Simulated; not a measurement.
# Collinear magnetic orders of CrPdO2

Does CrPdO2 prefer parallel or opposed moments?

Main program and level: unnamed code; PBEsol; plane-wave spin-polarised DFT, collinear, default PAW files, self-consistent single point.

The experiments to compare with:

For PdCrO2, delafossite (NaCl-flux-grown single crystal, zero field, 2 K), “Magnetic structure of the conductive triangular-lattice antiferromagnet PdCrO2” (2014, arxiv:1403.2804) gives, by single-crystal neutron diffraction, magnetic refinement: moment (ordered moment per Cr, 120-degree structure models (3) and (4)) 2.2 μB [model-dependent refined moment; no uncertainty given; coplanar and non-coplanar models …].

**1. Set-up**

Symmetry: R-3m, No. 166, trigonal system. The conventional cell has a = 2.944 Å, b = 2.944 Å, c = 18.058 Å, α = 90.00°, β = 90.00°, γ = 120.00°. Nearest to Cr lie 6 O at 1.97 Å. Nearest to Pd lie 2 O at 2.01 Å. O has 3 Cr at 1.97 Å and 1 Pd at 2.01 Å nearest. Farther neighbours and most contacts between anions are not listed.

**2. Run 1 (ferro +)**

The density is converged from the given moments; the state reached depends on that start.

All moments start parallel, the simplest order.

The input, input.yaml:

```yaml
crystal:
  lattice:
    - [1.4720562901, 0.8498920953, 6.0193976397]
    - [-1.4720562901, 0.8498920953, 6.0193976397]
    - [0.0, -1.6997841907, 6.0193976397]
  atoms:
    - { symbol: Cr, position: [0.5, 0.5, 0.5], spin: 3.0 }
    - { symbol: Pd, position: [0.0, 0.0, 0.0] }
    - { symbol: O, position: [0.88867409, 0.88867409, 0.88867409] }
    - { symbol: O, position: [0.11132591, 0.11132591, 0.11132591] }
magnetization:
  spin_polarized: true
kpoints:
  mp_grid: { grid: [10, 10, 10] }
hamiltonian:
  xc: pbesol
scf:
  occupations: { method: fermi_dirac, width: 0.1 }
  lower_state_search: "off"
checkpoint:
  write: ground.run
  compress: false
  write_wavefunctions: false
  write_every: 100000
output:
  write_density: true
  write_potential: true
  elf: true
  volumetric_format: npy
```

The run is started by

```bash
$ dft run input.yaml --threads 2 --pin off --max-ram 5120MiB --backend cpu --events-out ev --progress --plain --runs-dir out
```

Numbers of over 12 decimals in the logs are rounded to 6 here.

What it wrote:

```text
basis.fft_grid_basis auto: the FFT boxes are laid along the combinations [[1, -1, 0], [0, 1, 0], [0, -1, 1]] of the cell's own vectors, 2.944, 6.255 and 2.944 Å long. The dense box has 20×45×20 points. Along the cell's own vectors, as sized, it would have 45×45×45, 5.06 times as many. Of the 12 symmetry operations that the crystal satisfies within crystal.symmetry.tolerance (time reversal apart; of a slab, those that [...]
Engine: dft, aarch64-unknown-linux-gnu
Pseudopotentials: kind: paw
Pseudopotential: Cr, paw, valence charge 14, recommended cutoff 420 eV (normal), Cr.paw
Pseudopotential: Pd, paw, valence charge 18, recommended cutoff 420 eV (normal), Pd.paw
Pseudopotential: O, paw, valence charge 6, recommended cutoff 420 eV (normal), O.paw
Functional definition: PBEsol
  exchange = pbesol_x
  correlation = pbesol_c
Crystal: 4 atoms, lattice volume = 45.185 Å³
Basis set: ecut = 420 eV, 885 PW (Γ), FFT grids on a1−a2, a2, −a2+a3
Bands: 29, of which v1, the nominal top of the filled ones, is band 22 counted from 1 (21 counted from 0)
Symmetry: 12 space group operations
Space group: R-3m (ITA 166), of the structure as read, at distance tolerance 3.6e-5 Å
Magnetic group: BNS 166.97 (UNI 1327), of the structure as read, at distance tolerance 3.6e-5 Å
k-points: 116 of 1000
Non-local potential: Cr, projectors of the file, l = 0: 3, l = 1: 2, l = 2: 3, l = 3: 1
Non-local potential: Pd, projectors of the file, l = 0: 2, l = 1: 2, l = 2: 2, l = 3: 1
Non-local potential: O, projectors of the file, l = 0: 2, l = 1: 2, l = 2: 1
PAW form: soft (Blöchl's): semilocal exchange-correlation on the pseudo side does not see the compensation charge
PAW frozen core: Cr, regenerated for the run's functional, and the local potential with it (the file was generated under x = pbe(κ = 0.804, μ = 0.219515), c = pbe(β = 0.066725))
PAW frozen core: Pd, regenerated for the run's functional, and the local potential with it (the file was generated under x = pbe(κ = 0.804, μ = 0.219515), c = pbe(β = 0.066725))
PAW frozen core: O, regenerated for the run's functional, and the local potential with it (the file was generated under x = pbe(κ = 0.804, μ = 0.219515), c = pbe(β = 0.066725))
PAW one-centre angular grid: Cr, 590 points (default); XC on 64 Gauss nodes
PAW one-centre angular grid: Pd, 590 points (default); XC on 64 Gauss nodes
PAW one-centre angular grid: O, 110 points (default); XC on 64 Gauss nodes
Initial density: superposition of atomic densities (chi_scale 0.1, normalization cell, long waves kept (reshape's long-wave potential 0.23 eV rms))
Starting moments: Σ|m| = 3 μB on 1 of 4 sites
Initial wavefunctions: pseudopotential atomic-orbital guess
Functional: x = pbesol(κ = 0.804, μ = 0.123457), c = pbesol(β = 0.046)
SCF iter   1: F=—  HF=-11378.673836 eV  |F-HF|=—  |Δ(HF+E_count)|=         —  Δρ=7.71e-2 (↑7.71e-2 ↓6.39e-2)  dr2=1.23e1  dr2_m=1.88e-1  M=2.649 μB ∫|m|=2.814 μB  β_m=0.30  ethr=3.10e-3  ⟨swp⟩=5.3  Hψ=23651  notcnv=0
preconditioner: auto → Kerker (q_TF=auto, 2.716 Å⁻¹)  [metal: Δε(μ)=0.010 eV  Ē_g=10.215 eV  σ=0.100 eV  W_gap=0.02  n_scr=16 (ndim 8)  ℏωp=29.2 eV  f_vac=0.000  D(μ)=2.04/eV (n_scr^D=22)]
spin=Collinear: Kerker preconditioning applied to the charge; magnetization (m = ρ↑ − ρ↓) channel mixes plain (no charge-response kernel on spin).
SCF iter   2: F=—  HF=-11377.920940 eV  |F-HF|=—  |Δ(HF+E_count)|=   7.53e-1  Δρ=3.79e-2 (↑3.66e-2 ↓3.79e-2)  dr2=1.26e0  dr2_m=9.06e-2  M=2.659 μB ∫|m|=2.784 μB  β_m=0.30  ethr=3.10e-3  ⟨swp⟩=2.0  Hψ=11621  notcnv=0  defer=48
SCF iter   3: F=—  HF=-11377.870548 eV  |F-HF|=—  |Δ(HF+E_count)|=   5.04e-2  Δρ=2.83e-2 (↑2.83e-2 ↓2.66e-2)  dr2=5.27e-1  dr2_m=1.09e-1  M=2.793 μB ∫|m|=2.929 μB  β_m=0.30  ethr=2.86e-3  ⟨swp⟩=2.0  Hψ=10280  notcnv=0  defer=99
SCF iter   4: F=—  HF=-11377.848247 eV  |F-HF|=—  |Δ(HF+E_count)|=   2.23e-2  Δρ=1.38e-2 (↑1.22e-2 ↓1.38e-2)  dr2=7.40e-2  dr2_m=3.94e-2  M=2.709 μB ∫|m|=2.869 μB  β_m=0.30  ethr=1.20e-3  ⟨swp⟩=2.3  Hψ=10062  notcnv=0  defer=99
Mixer restart at iter 4: flushing history
spin-set hold released at iteration 4 (the charge has settled, or the pull on large starting moments outlasts its swing): the magnetisation degrees of freedom join the quasi-Newton model from the next iteration; the mixer history was flushed
SCF iter   5: F=—  HF=-11377.866697 eV  |F-HF|=—  |Δ(HF+E_count)|=   1.85e-2  Δρ=1.08e-2 (↑1.08e-2 ↓9.93e-3)  dr2=3.25e-2  dr2_m=3.13e-2  M=2.753 μB ∫|m|=2.905 μB  β_m=0.65  ethr=1.68e-4  ⟨swp⟩=1.0  Hψ=8584  notcnv=0  defer=99
SCF iter   6: F=—  HF=-11377.889889 eV  |F-HF|=—  |Δ(HF+E_count)|=   2.32e-2  Δρ=5.15e-3 (↑3.95e-3 ↓5.15e-3)  dr2=2.60e-2  dr2_m=2.48e-3  M=2.736 μB ∫|m|=2.887 μB  β_m=0.76  ethr=7.39e-5  ⟨swp⟩=2.0  Hψ=11061  notcnv=0  defer=99
SCF iter   7: F=—  HF=-11377.894332 eV  |F-HF|=—  |Δ(HF+E_count)|=   4.44e-3  Δρ=4.03e-3 (↑4.03e-3 ↓2.34e-3)  dr2=1.81e-2  dr2_m=7.02e-4  M=2.778 μB ∫|m|=2.924 μB  β_m=0.59  ethr=5.91e-5  ⟨swp⟩=2.4  Hψ=11608  notcnv=0  defer=99
SCF iter   8: F=—  HF=-11377.892287 eV  |F-HF|=—  |Δ(HF+E_count)|=   2.04e-3  Δρ=1.09e-3 (↑1.09e-3 ↓6.52e-4)  dr2=1.76e-3  dr2_m=6.79e-5  M=2.770 μB ∫|m|=2.915 μB  β_m=0.79  ethr=4.11e-5  ⟨swp⟩=1.5  Hψ=8040  notcnv=0  defer=100
SCF iter   9: F=—  HF=-11377.892184 eV  |F-HF|=—  |Δ(HF+E_count)|=   1.04e-4  Δρ=1.40e-4 (↑1.40e-4 ↓1.13e-4)  dr2=4.99e-5  dr2_m=4.78e-7  M=2.766 μB ∫|m|=2.911 μB  β_m=0.84  ethr=4.00e-6  ⟨swp⟩=1.0  Hψ=6673  notcnv=0  defer=100
SCF iter  10: F=—  HF=-11377.892175 eV  |F-HF|=—  |Δ(HF+E_count)|=   8.11e-6  Δρ=1.31e-4 (↑1.31e-4 ↓5.83e-5)  dr2=2.03e-5  dr2_m=9.62e-7  M=2.765 μB ∫|m|=2.909 μB  β_m=0.92  ethr=1.13e-7  ⟨swp⟩=2.0  Hψ=8117  notcnv=0  defer=101
SCF iter  11: F=—  HF=-11377.892174 eV  |F-HF|=—  |Δ(HF+E_count)|=   1.10e-6  Δρ=3.66e-5 (↑3.66e-5 ↓1.38e-5)  dr2=1.30e-6  dr2_m=9.77e-8  M=2.766 μB ∫|m|=2.909 μB  β_m=0.80  ethr=4.62e-8  ⟨swp⟩=1.0  Hψ=6631  notcnv=0  defer=101
iter 12 met the thresholds in force, and the SCF goes on: an eigenvalue changes by 0.64 meV, over its tolerance of 0.50 meV (output.eigenvalues, Limitations)
SCF iter  12: F=-11377.892174 eV  HF=-11377.892174 eV  |F-HF|=1.15e-8  |Δ(HF+E_count)|=   7.52e-8  Δρ=4.99e-6 (↑4.99e-6 ↓4.27e-6)  dr2=5.22e-8  dr2_m=4.91e-10  M=2.766 μB ∫|m|=2.910 μB  β_m=0.87  ethr=2.27e-10  ⟨swp⟩=3.4  Hψ=16933  notcnv=0
SCF iter  13: F=-11377.892174 eV  HF=-11377.892174 eV  |F-HF|=6.17e-10  |Δ(HF+E_count)|=   4.94e-9  Δρ=1.45e-6 (↑1.45e-6 ↓1.16e-6)  dr2=3.50e-9  dr2_m=1.03e-10  M=2.766 μB ∫|m|=2.910 μB  ethr=1.19e-10  ⟨swp⟩=1.0  Hψ=17225  notcnv=0
SCF 1 converged in 13 iterations: F = -11377.892174 eV  dr2 = 3.50e-9
  greatest PAW one-centre occupation: 1.000 electrons in one spin orbital (limit 2), on the Cr atom at site 0 (counted from 0), in its partial waves of l = 0
SCF converged after 13 iterations
an eigenvalue changed by more than its tolerance at an iteration that met the thresholds in force, so the SCF went on 1 time: the last check found none over its tolerance
Magnetization: 2.7658 μB (23.3829 up, 20.6171 down)
Absolute magnetization: 2.9116 μB (∫|ρ↑−ρ↓|, with the PAW one-centre terms)
Spin contamination: 0.1287 ħ² per cell (⟨S²⟩ above its minimum at these occupations)
Per-site moments (μB) at R_I (Å): [(2.273856, 0.813365), (-0.024581, 0.829267), (-0.000233489, 0.813365), (-0.000233489, 0.813365)]
Free energy (F): -11377.892174 eV
Harris-Foulkes:  -11377.892174 eV  (|F-HF|=6.17e-10)
Internal energy: -11377.834848 eV  (E = F + TS)
E sigma→0 (E₀):  -11377.863511 eV
Entropy (-TS):   -0.057326 eV (-14.332 meV/atom)
Fermi energy:    13.624486 eV
--- Per-component energies (eV) ---
  E_band       = -433.366058
  E_kinetic    = 1201.322860
  E_local      = -4198.735879  (includes V_loc(G=0)·N_el)
  E_nonlocal   = 399.428364
  E_hartree    = 1687.964728
  E_xc         = -448.948981
  E_vxc        = -571.745673  (∫ρ·V_xc dr)
  E_paw        = -5157.575874  (= ΣΔE_a)
  E_vpaw       = -639.570183  (= ΣTr[D̂ρ^β])
  E_aug_tail   = 0.005608  (compensation charges beyond the density's cutoff)
  E_ewald      = -4861.828773
  E_core_change = 0.533099  (= ΣΔE_core)
  E_smearing   = -0.057326  (= −TS)
  E_closure    = -0.000000  (closes the sum)
  Σ components = -11377.892174   (vs F -11377.892174, Δ=0.00e0)
--- Band table (eV; the first three rows and the last of 232) ---
  k-point 0 ↑: bands = [... 18 lower, 11.3704, 12.0354, 12.0354, 12.4756, 12.4756, 12.8777, 16.3542, 16.5362, ... 3 higher]
  k-point 1 ↑: bands = [... 18 lower, 11.5374, 11.9406, 12.0521, 12.5601, 12.7039, 12.9161, 16.2526, 16.4688, ... 3 higher]
  k-point 2 ↑: bands = [... 18 lower, 11.7100, 11.9506, 12.0779, 12.6683, 13.0671, 13.0925, 15.8461, 16.3231, ... 3 higher]
  k-point 115 ↓: bands = [... 18 lower, 11.3570, 12.9128, 12.9128, 15.1170, 15.1170, 16.0497, 17.6014, 17.6312, ... 3 higher]
```

Run time: 11 s. Hardware: 2 threads of Arm Neoverse V2, shared host; peak memory 0.47 GiB.

Site moment by atom:

| atom | site moment (μB) |
| --- | --- |
| Cr1 | 2.27 |
| Pd2 | -0.02 |
| O3 | 0.00 |
| O4 | 0.00 |

The run ends ferromagnetic, with moments up to 2.27 μB.

Spin density in the ac plane of the conventional cell at fractional y = 0.000, with atoms of Cr and Pd and O within 0.2 Å of it.

Ten even steps from '0' (0.0 e/Å³) to '9' (2.7 e/Å³), each cell a mean:
```
00000000000000
00000000000000
00000000000000
00000000000000
00000000000000
00000000000000
00000000000000
00000000000000
00000000000000
00000000000000
00000000000000
97310000000248
75210000000135
00000000000000
00000000000000
00000000000000
00000000000000
00000000000000
00000000000000
00000000000000
00000000000000
00000000000000
00000000000000
00000000000000
```
Columns run along a (2.9 Å), rows up along c (18.1 Å), edges of the conventional cell, whose origin can differ from the input's. Atoms in or near the plane, at fractional coordinates: Cr at (0.00, 0.50), Pd at (0.00, 0.00), O at (0.00, 0.89), O at (0.00, 0.11).

Valence density in the ac plane of the conventional cell at fractional y = 0.000, with atoms of Cr and Pd and O within 0.2 Å of it. It is the smooth field of the valence electrons, not physical close to the nuclei.

Values in e/Å³, 24 rows by 14 columns, each cell a mean:
```
 8  7  5  2  1  0  0  0  0  0  1  3  6  7
 1  1  1  0  0  0  0  0  0  0  0  1  1  1
 6  5  3  1  1  0  0  0  0  0  1  2  4  6
 2  1  1  1  0  0  1  1  0  0  0  1  1  2
 0  0  0  0  0  0  1  1  1  0  0  0  0  0
 0  0  0  0  0  0  0  1  0  0  0  0  0  0
 0  0  0  0  0  0  0  0  0  0  0  0  0  0
 0  0  0  0  0  1  1  1  1  1  0  0  0  0
 0  0  0  0  0  1  1  1  1  1  0  0  0  0
 0  0  0  0  0  0  0  0  0  0  0  0  0  0
 1  0  0  0  0  0  0  1  0  0  0  0  0  1
14 10  6  2  1  0  0  0  0  0  1  3  6 11
 9  7  4  1  1  0  0  0  0  0  1  2  4  8
 0  0  0  0  0  0  0  0  0  0  0  0  0  0
 0  0  0  0  0  0  0  0  0  0  0  0  0  0
 0  0  0  0  0  1  1  1  1  1  0  0  0  0
 0  0  0  0  0  1  1  1  1  1  0  0  0  0
 0  0  0  0  0  0  0  0  0  0  0  0  0  0
 0  0  0  0  0  0  1  1  1  0  0  0  0  0
 0  0  0  0  0  0  1  1  1  0  0  0  0  0
 3  3  2  1  0  0  0  0  0  0  1  1  2  3
 6  5  3  1  0  0  0  0  0  0  1  2  3  5
 1  1  1  0  0  0  0  0  0  0  0  1  1  1
10 10  7  3  1  0  0  0  0  0  1  4  7 10
```
Columns run along a (2.9 Å), rows up along c (18.1 Å), edges of the conventional cell, whose origin can differ from the input's. Atoms in or near the plane, at fractional coordinates: Cr at (0.00, 0.50), Pd at (0.00, 0.00), O at (0.00, 0.89), O at (0.00, 0.11).

ELF in the ac plane of the conventional cell at fractional y = 0.000, with atoms of Cr and Pd and O within 0.2 Å of it. It is the smooth field of the valence electrons, not physical close to the nuclei.

Values, 24 rows by 14 columns, each cell a mean:
```
0.37 0.41 0.46 0.43 0.31 0.22 0.17 0.16 0.18 0.23 0.34 0.44 0.46 0.40
0.50 0.49 0.45 0.35 0.23 0.14 0.08 0.06 0.09 0.16 0.27 0.38 0.45 0.49
0.51 0.63 0.76 0.76 0.56 0.29 0.12 0.08 0.15 0.34 0.63 0.78 0.75 0.60
0.59 0.58 0.53 0.40 0.23 0.16 0.18 0.21 0.18 0.17 0.27 0.44 0.55 0.59
0.09 0.09 0.10 0.14 0.19 0.24 0.28 0.29 0.27 0.23 0.17 0.12 0.09 0.09
0.02 0.04 0.08 0.17 0.32 0.45 0.53 0.56 0.52 0.42 0.27 0.13 0.06 0.03
0.06 0.07 0.08 0.10 0.14 0.17 0.19 0.20 0.19 0.16 0.13 0.10 0.08 0.07
0.17 0.17 0.18 0.20 0.25 0.30 0.34 0.36 0.33 0.29 0.23 0.19 0.18 0.17
0.16 0.16 0.17 0.19 0.23 0.27 0.31 0.32 0.30 0.26 0.21 0.18 0.16 0.16
0.06 0.07 0.08 0.11 0.15 0.20 0.23 0.24 0.22 0.19 0.13 0.09 0.07 0.06
0.23 0.19 0.15 0.18 0.32 0.47 0.57 0.61 0.56 0.44 0.26 0.15 0.15 0.20
0.83 0.77 0.62 0.38 0.20 0.19 0.25 0.27 0.24 0.18 0.23 0.44 0.66 0.79
0.73 0.66 0.50 0.30 0.20 0.26 0.35 0.38 0.33 0.24 0.21 0.34 0.53 0.68
0.14 0.12 0.11 0.16 0.30 0.45 0.54 0.57 0.53 0.43 0.28 0.15 0.11 0.13
0.08 0.08 0.09 0.11 0.14 0.17 0.19 0.20 0.19 0.16 0.13 0.10 0.09 0.08
0.17 0.17 0.18 0.20 0.24 0.30 0.34 0.35 0.33 0.29 0.23 0.19 0.18 0.17
0.15 0.16 0.16 0.18 0.22 0.27 0.31 0.32 0.30 0.27 0.22 0.18 0.16 0.16
0.04 0.05 0.06 0.09 0.14 0.20 0.23 0.25 0.23 0.19 0.13 0.09 0.06 0.05
0.03 0.04 0.07 0.17 0.32 0.46 0.55 0.57 0.53 0.44 0.30 0.16 0.07 0.04
0.16 0.15 0.13 0.12 0.15 0.19 0.22 0.24 0.22 0.18 0.14 0.13 0.14 0.16
0.63 0.66 0.65 0.53 0.32 0.19 0.17 0.18 0.16 0.20 0.37 0.57 0.66 0.65
0.56 0.65 0.75 0.73 0.54 0.29 0.11 0.07 0.13 0.33 0.60 0.75 0.74 0.63
0.39 0.39 0.36 0.28 0.20 0.13 0.09 0.08 0.10 0.14 0.22 0.30 0.36 0.39
0.36 0.42 0.49 0.47 0.35 0.24 0.19 0.18 0.19 0.25 0.38 0.49 0.48 0.41
```
Columns run along a (2.9 Å), rows up along c (18.1 Å), edges of the conventional cell, whose origin can differ from the input's. Atoms in or near the plane, at fractional coordinates: Cr at (0.00, 0.50), Pd at (0.00, 0.00), O at (0.00, 0.89), O at (0.00, 0.11).

**3. Order 2, typed as antiferro q=(1/2,1/2,1/2) +−**

Wavevectors q are in fractions of the reciprocal vectors of the first cell as typed.

Now an order with opposed moments, at the same cutoff and smearing.

This order needs a doubled cell of 8 atoms.

input.yaml, the sections that differ from step 2:

```yaml
crystal:
  lattice:
    - [2.9441125802, 1.6997841906, 12.0387952794]
    - [0.0, 1.6997841906, 12.0387952794]
    - [1.4720562901, -0.8498920954, 12.0387952794]
  atoms:
    - { symbol: Cr, position: [0.75, 0.5, 0.5], spin: 3.0 }
    - { symbol: Cr, position: [0.25, 0.5, 0.5], spin: -3.0 }
    - { symbol: Pd, position: [0.0, 0.0, 0.0] }
    - { symbol: Pd, position: [0.5, 0.0, 0.0] }
    - { symbol: O, position: [0.555662955, 0.88867409, 0.88867409] }
    - { symbol: O, position: [0.055662955, 0.88867409, 0.88867409] }
    - { symbol: O, position: [0.944337045, 0.11132591, 0.11132591] }
    - { symbol: O, position: [0.444337045, 0.11132591, 0.11132591] }
kpoints:
  mp_grid: { grid: [5, 10, 10] }
# magnetization, hamiltonian, scf, checkpoint: as in step 2
# output: removed
```

What it wrote:

```text
[...]
Crystal: 8 atoms, lattice volume = 90.370 Å³
Basis set: ecut = 420 eV, 1757 PW (Γ), FFT grids on a1−a3, a2−a3, a3
Bands: 57, of which v1, the nominal top of the filled ones, is band 44 counted from 1 (43 counted from 0)
Symmetry: 12 space group operations
[...]
k-points: 58 of 500
[...]
Starting moments: Σ|m| = 6 μB on 2 of 8 sites
Starting magnetic order: antiferromagnet; a translation exchanges its spin sublattices: spin-degenerate at every k-point
[...]
SCF iter   1: F=—  HF=-22757.356737 eV  |F-HF|=—  |Δ(HF+E_count)|=         —  Δρ=7.08e-2 (↑7.08e-2 ↓7.08e-2)  dr2=2.45e1  dr2_m=3.81e-1  M=0.000 μB ∫|m|=5.587 μB  β_m=0.30  ethr=3.10e-3  ⟨swp⟩=5.6  Hψ=11035  notcnv=0  defer=20
[...]
SCF iter  13: F=-22755.803267 eV  HF=-22755.803267 eV  |F-HF|=4.50e-8  |Δ(HF+E_count)|=   2.02e-9  Δρ=3.19e-6 (↑3.19e-6 ↓3.19e-6)  dr2=4.91e-8  dr2_m=1.97e-9  M=0.000 μB ∫|m|=5.734 μB  ethr=1.14e-10  ⟨swp⟩=2.0  Hψ=6105  notcnv=0
SCF 1 converged in 13 iterations: F = -22755.803267 eV  dr2 = 4.91e-8
[...]
SCF converged after 13 iterations
Magnetization: 0.0000 μB (44.0000 up, 44.0000 down)
Absolute magnetization: 5.7384 μB (∫|ρ↑−ρ↓|, with the PAW one-centre terms)
[...]
Per-site moments (μB) at R_I (Å): [(2.263913, 0.813365), (-2.263913, 0.813365), (-1.581635263810663e-16, 0.829267), (1.6148725795490753e-16, 0.829267), (0.010656, 0.813365), (-0.010656, 0.813365), (0.010656, 0.813365), (-0.010656, 0.813365)]
Free energy (F): -22755.803267 eV
[...]
Internal energy: -22755.705979 eV  (E = F + TS)
E sigma→0 (E₀):  -22755.754623 eV
Entropy (-TS):   -0.097288 eV (-12.161 meV/atom)
Fermi energy:    13.617891 eV
[...]
```

Run time: 7.8 s. Hardware: 2 threads; peak memory 0.61 GiB.

Site moment by atom:

| atom | site moment (μB) |
| --- | --- |
| Cr1 | 2.26 |
| Cr2 | -2.26 |
| Pd3 | 0.00 |
| Pd4 | 0.00 |
| O5 | 0.01 |
| O6 | -0.01 |
| O7 | 0.01 |
| O8 | -0.01 |

The run ends antiferromagnetic, with moments up to 2.26 μB, 2.36 meV an atom below the first run in free energy.

(Part 1 of 2 ends here.)

[Logs and program files are shortened in this print: banners, set-up blocks, solver, clock and traceback lines can be left out without a mark of their own.]

[Logs are printed without paths, hosts, clocks, repeated set-up lines and the standing remarks that a program may print on its own settings, such as how far it seeks lower states.]

[Hosts, paths, dates, database ids (printed as entryN), source tags and the programs' standing remarks are cut or masked in the printed files.]

[Where a cell is said to come from a database of computed structures, the database is the Materials Project.]
